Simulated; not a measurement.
# The substitutional impurity Sn_Li in LiF (Fm-3m) at charge 0, part 2 of 2

One charge state (0) of a substitutional impurity in LiF (Fm-3m), run in a cell of 54 host atoms with 1 Li taken out and 1 Sn put in.

Plane-wave PAW DFT, PBEsol; relaxation and single points of a defect supercell.

So far: Starting point; Relaxation, PBEsol.

## 3. Levels and charges at this geometry

Level of this step: plane-wave PAW DFT, PBEsol; single point of a neutral defect supercell on the structure relaxed with PBEsol; PAW set soft_1.

The relaxed structure is kept and the sampling changed to a 2×2×2 shifted mesh. This run also reports how far each state near the gap is spread, and the spin density at the nuclei.

The sampling is now a 2×2×2 shifted mesh.

q0_M1.point/input.yaml reads:

```yaml
crystal:
  checkpoint: "../q0_M1.relax.run"
  host: checkpoint
basis:
  ecutwfc: 420
  xc_grid: 2
hamiltonian:
  xc: pbesol
  pseudopotentials: { kind: paw, paw: { folder: soft_1 }, xc_functional: pbe }
kpoints:
  mp_grid: { grid: [2, 2, 2], shift: [0.5, 0.5, 0.5] }
magnetization:
  spin_polarized: true
  initial_magnetization: 1
  spin_locking: { lock_magnetization: hard }
scf:
  occupations: { method: fermi_dirac, width: 0.01 }
  max_iter: 80
output:
  forces: true
  eigenvalues: true
  charged_corrections:
    epsilon: 2.09
    static_epsilon: 9.46
    defect_position: [0.666667, 0.666667, 0.333333]
  eigenstates: { localisation: true }
  populations: true
  efg: {}
checkpoint:
  read: "../q0_M1.relax.run"
  write: "../q0_M1.point.run"
  compress: false
  write_wavefunctions: false
  write_every: 100000
```

Started as:

```console
> dft run input.yaml --threads 4 --pin off --max-ram 7536MiB --backend cpu --events-out ev --progress --plain --runs-dir out
```

Numbers of over 12 decimals in the logs are rounded to 6 here.

Log:

```text
[...]
crystal.checkpoint: the structure is that of <dir>, a `relax` run, at its step 9: its result, under pbesol at a charge of 0 e; 54 atoms read, 0 with a starting moment; crystal.structure_sha256 for this input is
Sn: output.efg is read without spin–orbit coupling, which moves field gradients at and beside such atoms by some per cent and up to a factor of two; PAW files take it under magnetization.noncollinear and magnetization.spin_orbit
[...]
Crystal: 54 atoms, lattice volume = 434.138 Å³
Basis set: ecut = 420 eV, 8441 PW (Γ), exchange–correlation on 120×120×120 points (8 copies of the dense FFT grid, shifted against one another)
Bands: 195, of which v1, the nominal top of the filled ones, is band 141 counted from 1 (140 counted from 0)
Symmetry: 1 space group operations
[...]
k-points: 4 of 8 (time reversal used)
[...]
Stability of the state it starts from, as read at its close in the collinear treatment: not read negative (Ritz values of 1 − χ₀K, real part plus size of imaginary part, from 1.0 to 1.2, by its mixing steps under no symmetry); [...]
Starting moments: Σ|m| = 1 μB on 54 of 54 sites; this step starts from the density that it was given
[...]
iter 1 solved again at ethr=8.56e-7 eV; its pass at ethr=3.10e-3 eV (dr2=2.40e-3 eV) is discarded
[...]
SCF iter   7: F=-32915.413986 eV  HF=-32915.413986 eV  |F-HF|=2.62e-10  |Δ(HF+E_count)|=   5.49e-8  Δρ=5.19e-7 (↑4.27e-7 ↓5.19e-7)  dr2=2.82e-9  dr2_m=1.48e-10  M=1.000 μB ∫|m|=1.033 μB  ethr=3.56e-11  ⟨swp⟩=15.9  Hψ=7840  notcnv=0
SCF 1 converged in 7 iterations: F = -32915.413986 eV  dr2 = 2.82e-9
[...]
SCF converged after 7 iterations
[...]
Magnetization: 1.0000 μB (141.0000 up, 140.0000 down)
Absolute magnetization: 1.0390 μB (∫|ρ↑−ρ↓|, with the PAW one-centre terms)
[...]
Per-site moments (μB) at R_I (Å): [(0.000330341, 0.737385), (0.000939272, 0.794612), (0.000195819, 0.816557), [... 51 left out ...]
Free energy (F): -32915.413986 eV
[...]
Internal energy: -32915.413986 eV  (E = F + TS)
E sigma→0 (E₀):  -32915.413986 eV
Fermi energy:    8.876404 (↑ 9.096414, ↓ 7.134424) eV
[...]
--- Forces (eV/Å), atoms counted from 1 ---
  atom   1  Li    -0.00095903    -0.00030273    -0.01014104
  atom   2  F      0.00646944     0.00592141     0.00238864
  [... 12 atoms left out ...]
  atom  15  Li     0.00401005    -0.01959904    -0.02128590
  [... 12 atoms left out ...]
  atom  28  F      0.00763304     0.00701719    -0.04950277
  [... 3 atoms left out ...]
  atom  32  F      0.00017003    -0.05187999     0.00392794
  [... 1 atom left out ...]
  atom  34  F      0.05908718    -0.00756773    -0.00865501
  [... 4 atoms left out ...]
  atom  39  Li    -0.02148720     0.00354791    -0.02242835
  [... 4 atoms left out ...]
  atom  44  F     -0.05347219     0.00487877     0.00671637
  [... 1 atom left out ...]
  atom  46  F     -0.00650113     0.05748208    -0.00725392
  [... 3 atoms left out ...]
  atom  50  F     -0.00696606    -0.00396657     0.06144974
  atom  51  Sn    -0.00221336    -0.00431038    -0.00131915
  [... 1 atom left out ...]
  atom  53  Li    -0.02072183    -0.02105459     0.00400022
  [... 1 atom left out ...]
  max |Σ_I F_I| component: 5.80e-7 eV/Å
--- PAW observables at the nuclei: V_zz in 10²¹ V/m², potentials from the cell's mean, atoms counted from 1 ---
  [... 28 lines on atoms farther from the defect left out ...]
  atom  15  Li V_zz =    -0.047774   η = 0.8046   by run symmetry: allowed
            electrostatic potential = -167.317031 V   contact ρ = 92.993980 e/Å³   contact ρ_s (e/Å³): all electrons +0.057153, valence +0.056744
  [... 24 lines on atoms farther from the defect left out ...]
  atom  28  F  V_zz =    -2.376936   η = 0.4235   by run symmetry: allowed
[...]
atom  32  F  V_zz =    -2.390211   η = 0.4273   by run symmetry: allowed
[...]
atom  34  F  V_zz =    -2.340522   η = 0.4058   by run symmetry: allowed
[...]
atom  39  Li V_zz =    -0.047537   η = 0.8384   by run symmetry: allowed
[...]
atom  44  F  V_zz =    -2.382438   η = 0.4273   by run symmetry: allowed
[...]
atom  46  F  V_zz =    -2.351539   η = 0.4025   by run symmetry: allowed
[...]
atom  50  F  V_zz =    -2.343928   η = 0.4102   by run symmetry: allowed
[...]
atom  51  Sn V_zz =   -60.023346   η = 0.0003   by run symmetry: allowed
[...]
atom  53  Li V_zz =    -0.047533   η = 0.8141   by run symmetry: allowed
[...]
--- Band table (eV; the first three rows and the last of 8) ---
[...]
[... further k-points left out ...]
--- Löwdin populations: 54 sites ---
  site symbol       q [e]    m [muB]
     0     Li      2.2206     0.0006
     1      F      7.7207     0.0007
  [... 12 atoms left out ...]
    14     Li      2.2349     0.0125
  [... 12 atoms left out ...]
    27      F      7.6509     0.0230
  [... 3 atoms left out ...]
    31      F      7.6510     0.0232
  [... 1 atom left out ...]
    33      F      7.6531     0.0235
  [... 4 atoms left out ...]
    38     Li      2.2348     0.0124
  [... 4 atoms left out ...]
    43      F      7.6507     0.0231
  [... 1 atom left out ...]
    45      F      7.6533     0.0238
  [... 3 atoms left out ...]
    49      F      7.6529     0.0235
    50     Sn     13.5001     0.7085
  [... 1 atom left out ...]
    52     Li      2.2349     0.0125
  [... 1 atom left out ...]
  spilling = 0.005797 (of n_electrons = 281.000000)
```

Elapsed: 55 s, on 4 threads of Arm Neoverse V1, shared host; peak memory 2 GiB.

Under PBEsol at a 2×2×2 shifted mesh the largest force component on this structure is 0.06 eV/Å.

States next to the filling edge at the first k-point, on the run's own zero (eigenstates.tsv). The participation number counts the atoms that a state is spread over, of 54; bands count from 0.

```
spin  band  energy (eV)  occupation  participation  largest share on  share
down   134        1.714        1.00           15.9               F12   0.09
down   135        1.746        1.00           13.4               F18   0.15
down   136        1.749        1.00           12.7               F46   0.14
down   137        1.773        1.00           16.7               F12   0.14
down   138        1.775        1.00           16.5                F2   0.12
down   139        4.855        1.00            5.3              Sn51   0.38
down   140        9.280        0.00            7.5              Sn51   0.33
down   141        9.991        0.00            7.1              Sn51   0.33
down   142        9.995        0.00            7.1              Sn51   0.33
down   143       11.400        0.00           45.0                F6   0.04
down   144       12.330        0.00           45.8               F26   0.04
  up   135        1.710        1.00           15.6               F18   0.12
  up   136        1.712        1.00           13.3                F4   0.13
  up   137        1.748        1.00           18.6               F12   0.12
  up   138        1.749        1.00           18.6                F2   0.11
  up   139        4.562        1.00            5.7              Sn51   0.36
  up   140        8.367        1.00            7.2              Sn51   0.34
  up   141        9.788        0.00            7.1              Sn51   0.33
  up   142        9.793        0.00            7.1              Sn51   0.33
  up   143       11.378        0.00           45.2                F6   0.04
  up   144       12.257        0.00           41.5               F26   0.05
  up   145       12.383        0.00           47.1               F52   0.03
```

Under PBEsol at the first k-point of a 2×2×2 shifted mesh, the highest filled state is spin up, spread over 7 of 54 atoms, and the lowest empty one, 0.91 eV above it, is spin down, spread over 8 of 54 atoms.

Löwdin populations of the atoms near the centre, and their excess over far atoms of the same element, which can also hold differences between inequivalent host sites (the log counts sites from 0):

```
atom  distance from the centre (Å)  electrons  excess
Sn51                          0.02     13.500       -
 F34                          2.31      7.653  -0.067
 F46                          2.31      7.653  -0.067
 F50                          2.31      7.653  -0.067
 F28                          2.32      7.651  -0.069
 F32                          2.32      7.651  -0.069
 F44                          2.32      7.651  -0.069
Li53                          2.89      2.235   0.015
```

The largest moments in the atoms' spheres: Sn51 0.12, F46 0.03, F50 0.03, F34 0.03, F32 0.03, F44 0.03 μB.

Contact couplings A = (2/3) μ0 ge μB gN μN ρs / (2S h), for each element's most abundant magnetic isotope:

```
atom  isotope  distance from the centre (Å)  contact spin density (e/Å³)  A (MHz)
Sn51    119Sn                          0.02                        -3.56    883.5
 F46      19F                          2.31                        0.659    411.1
 F34      19F                          2.31                        0.651    406.0
 F50      19F                          2.31                        0.650    405.5
 F32      19F                          2.32                        0.621    386.9
 F44      19F                          2.32                        0.613    382.2
 F28      19F                          2.32                        0.612    381.8
 F26      19F                          3.47                        0.363    226.5
 F52      19F                          3.46                        0.323    201.6
 F42      19F                          4.48                       0.0273     17.0
```

From the caveats of place-levels on the PBEsol run of this state at a 2×2×2 shifted mesh, each cut to its opening words:

- charge 0 (1 μB): its alignment with the host at atomic sites is doubtful: the cell is too small to show whether the defect's potential has decayed: take a larger one

## 4. Results

| Quantity | Value |
| --- | --- |
| charge | 0 |
| total moment | 1.00 μB, locked in the input |
| energy gained in the first finished relaxation of this state as set up | 5.59 eV, from the randomly displaced start |
| largest displacement from the ideal sites | 0.38 Å |
| neighbours of Sn51 | F 2.31, F 2.31, F 2.31, F 2.32, F 2.32, F 2.32 Å |
| move of Sn51 off its site | 0.02 Å |
| highest filled state at the first k-point | spin up, spread over 7 of 54 atoms |
| lowest empty state at the first k-point | 0.91 eV above it, spin down, spread over 8 of 54 atoms |
| largest contact hyperfine coupling | 884 MHz (119Sn, Sn51) |

**Reading.** At charge 0 the cell relaxes by 5.59 eV from its start (a figure that depends in part on that start) in its first finished relaxation; after the last one (PBEsol) atoms stand up to 0.38 Å from the ideal sites; at the first k-point the highest filled state is spread over 7 of 54 atoms and the lowest empty one lies 0.91 eV above it. place-levels (PBEsol) holds charge 0 at 1 μB, and puts (+1/0) at 6.91 eV and (0/−1) at 7.44 eV above the valence top, with a gap of 9.06 eV. The energy fell by 5.587 eV from the randomly displaced start; against the sites as typed, F32 ends farthest off, by 0.38 Å, once the mean shift is taken out. Keep in mind: the images are only 8.5 Å apart; PBEsol makes the gap too small and tends to spread out bound carriers; spin–orbit coupling, which can matter with heavy atoms, is left out.

[Logs are printed without paths, hosts, clocks, repeated set-up lines and the standing remarks that a program may print on its own settings, such as how far it seeks lower states.]

[Hosts, paths, dates, database ids (printed as entryN), source tags and the programs' standing remarks are cut or masked in the printed files.]

[A defect's name tells the site on which it was built; relaxed atoms can leave that site.]

[For some hosts the program warned that the k-mesh of the response run may be too coarse for force constants and the static dielectric constant; such warnings are not shown here.]
